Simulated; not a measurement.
## Collinear magnetic orders of EuZn2P2

A self-consistent run ends on one state, which hangs on the start. Several orders of EuZn2P2 are therefore started and their energies compared.

Main program and level: unnamed code; PBEsol with U = 6 eV on Eu f; plane-wave spin-polarised DFT, collinear, default PAW files, self-consistent single point.

The experiments to compare with:

For EuZn2P2, trigonal CaAl2Si2-type (oriented single crystal grown from Sn flux, 2 K), “Superexchange Interaction in Insulating EuZn2P2” (2023, arxiv:2307.11924) gives, by SQUID magnetisation isotherm: moment (saturated moment per Eu) 6.8 μB [field-saturated moment (14-24 kOe), not the zero-field ordered moment].

This is a report of a sequence of runs, with most program output left out.

### Step 1. The structure

The structure is trigonal, space group P-3m1 (No. 164). The conventional cell has a = 4.064 Å, b = 4.064 Å, c = 6.911 Å, α = 90.00°, β = 90.00°, γ = 120.00°. Nearest to Eu lie 6 P at 3.00 Å. Zn has 4 P at 2.44 to 2.51 Å nearest. P has 4 Zn at 2.44 to 2.51 Å and 3 Eu at 3.00 Å nearest. Farther neighbours are not listed.

### Step 2. Run 1 (ferro +)

The density is converged from the given moments; the state reached depends on that start.

All moments start parallel, the simplest order.

Contents of input.yaml:

```yaml
crystal:
  lattice:
    - [4.0641881185, 0.0, 0.0]
    - [-2.0320940593, 3.5196901564, 0.0]
    - [0.0, 0.0, 6.91072704]
  atoms:
    - { symbol: Eu, position: [0.0, 0.0, 0.0], spin: 7.0 }
    - { symbol: Zn, position: [0.66666667, 0.33333333, 0.36594143] }
    - { symbol: Zn, position: [0.33333333, 0.66666667, 0.63405857] }
    - { symbol: P, position: [0.66666667, 0.33333333, 0.72976618] }
    - { symbol: P, position: [0.33333333, 0.66666667, 0.27023382] }
magnetization:
  spin_polarized: true
kpoints:
  mp_grid: { grid: [12, 12, 8] }
hamiltonian:
  xc: pbesol
  hubbard: { sites: [{ species: Eu, l: f, u_eff: 6.0 }] }
scf:
  occupations: { method: fermi_dirac, width: 0.1 }
checkpoint:
  write: ground.run
  compress: false
  write_wavefunctions: false
  write_every: 100000
```

Launch:

```console
> dft run input.yaml --threads 4 --pin off --max-ram 8192MiB --backend cpu --events-out ev --progress --plain --runs-dir out
```

It took 33 s on 4 threads of Arm Neoverse V2, shared host; peak memory 1.1 GiB.

Site moment by atom:

| atom | site moment (μB) |
| --- | --- |
| Eu1 | 6.85 |
| Zn2 | 0.00 |
| Zn3 | 0.00 |
| P4 | -0.03 |
| P5 | -0.03 |

The run ends ferromagnetic, with moments up to 6.85 μB.

### Step 3. Order 2, typed as antiferro q=(0,1/2,0) +−

Wavevectors q are in fractions of the reciprocal vectors of the first cell as typed.

Now an order with opposed moments, at the same cutoff and smearing.

This order needs a doubled cell of 10 atoms.

input.yaml, the sections that differ from step 2:

```yaml
crystal:
  lattice:
    - [4.0641881185, 0.0, 0.0]
    - [-4.0641881186, 7.0393803128, 0.0]
    - [0.0, 0.0, 6.91072704]
  atoms:
    - { symbol: Eu, position: [0.0, 0.0, 0.0], spin: 7.0 }
    - { symbol: Eu, position: [0.0, 0.5, 0.0], spin: -7.0 }
    - { symbol: Zn, position: [0.66666667, 0.166666665, 0.36594143] }
    - { symbol: Zn, position: [0.66666667, 0.666666665, 0.36594143] }
    - { symbol: Zn, position: [0.33333333, 0.333333335, 0.63405857] }
    - { symbol: Zn, position: [0.33333333, 0.833333335, 0.63405857] }
    - { symbol: P, position: [0.66666667, 0.166666665, 0.72976618] }
    - { symbol: P, position: [0.66666667, 0.666666665, 0.72976618] }
    - { symbol: P, position: [0.33333333, 0.333333335, 0.27023382] }
    - { symbol: P, position: [0.33333333, 0.833333335, 0.27023382] }
kpoints:
  mp_grid: { grid: [12, 6, 8] }
output:
  write_density: true
  write_potential: true
  elf: true
  volumetric_format: npy
# magnetization, hamiltonian, scf, checkpoint: as in step 2
```

Run time: 4.7 min. Hardware: 4 threads; peak memory 3.7 GiB.

Site moment by atom:

| atom | site moment (μB) |
| --- | --- |
| Eu1 | 6.85 |
| Eu2 | -6.85 |
| Zn3 | 0.00 |
| Zn4 | 0.00 |
| Zn5 | 0.00 |
| Zn6 | 0.00 |
| P7 | -0.01 |
| P8 | 0.01 |
| P9 | 0.01 |
| P10 | -0.01 |

The run ends antiferromagnetic, with moments up to 6.85 μB, 1.29 meV an atom above the first run in free energy.

### Step 4. Energies of the orders

Lowest of the starts tried; no proof of the ground state. Ranking, by row:

| typed order | final state | order kept | energy over the lowest (meV an atom) | energy (meV a magnetic atom) | largest moment (μB) | net moment (μB a cell) | atoms |
| --- | --- | --- | --- | --- | --- | --- | --- |
| ferro + | ferromagnetic | yes | 0 | 0 | 6.853 | 7 | 5 |
| antiferro q=(0,1/2,0) +- | antiferromagnetic | yes | 1.286 | 6.428 | 6.85 | 0 | 10 |

### Step 5. Results

```json
{
 "lowest state found": "ferromagnetic (typed ferro +)",
 "largest site moment in that state": "6.85 μB",
 "net moment a cell in that state": "7 μB",
 "next state": "antiferromagnetic, 6.43 meV a magnetic atom higher"
}
```

**Reading.** Of the runs that finished, the ferromagnetic state from the start «ferro +» lies lowest, with moments up to 6.85 μB, 6.4 meV a magnetic atom below the next, an antiferromagnetic state. The moments on Eu change by no more than 1 % between the orders, so they keep their size.

**Limits.** Only 2 distinct end states were reached, which is no proof of the ground state: further patterns and wavevectors are not in the ranking. Computed site moments are spin alone, and a bulk measurement is set against the net moment of the parallel state; measured ones hold the orbital part as well. The cell is a computed entry of a database, at its computed volume; whether it is the phase that this substance takes at low temperature was not checked, so the results belong to this structure alone. The 4f shell is half filled, so it carries no orbital moment to first order.

Comparison with the measured values:

```
                                     quantity  measured  PBEsol with U = 6 eV on Eu f
moment (net of the parallel state, a Eu) (μB)       6.8                 7.00 (+2.9 %)
```

Measured values from arxiv:2307.11924 (2023).

How well it matches: The moment is off by +2.9 %. No cell relaxation is part of this session.

[Logs and program files are shortened in this print: banners, set-up blocks, solver, clock and traceback lines can be left out without a mark of their own.]

[Logs are printed without paths, hosts, clocks, repeated set-up lines and the standing remarks that a program may print on its own settings, such as how far it seeks lower states.]

[Hosts, paths, dates, database ids (printed as entryN), source tags and the programs' standing remarks are cut or masked in the printed files.]

[Where a cell is said to come from a database of computed structures, the database is the Materials Project.]
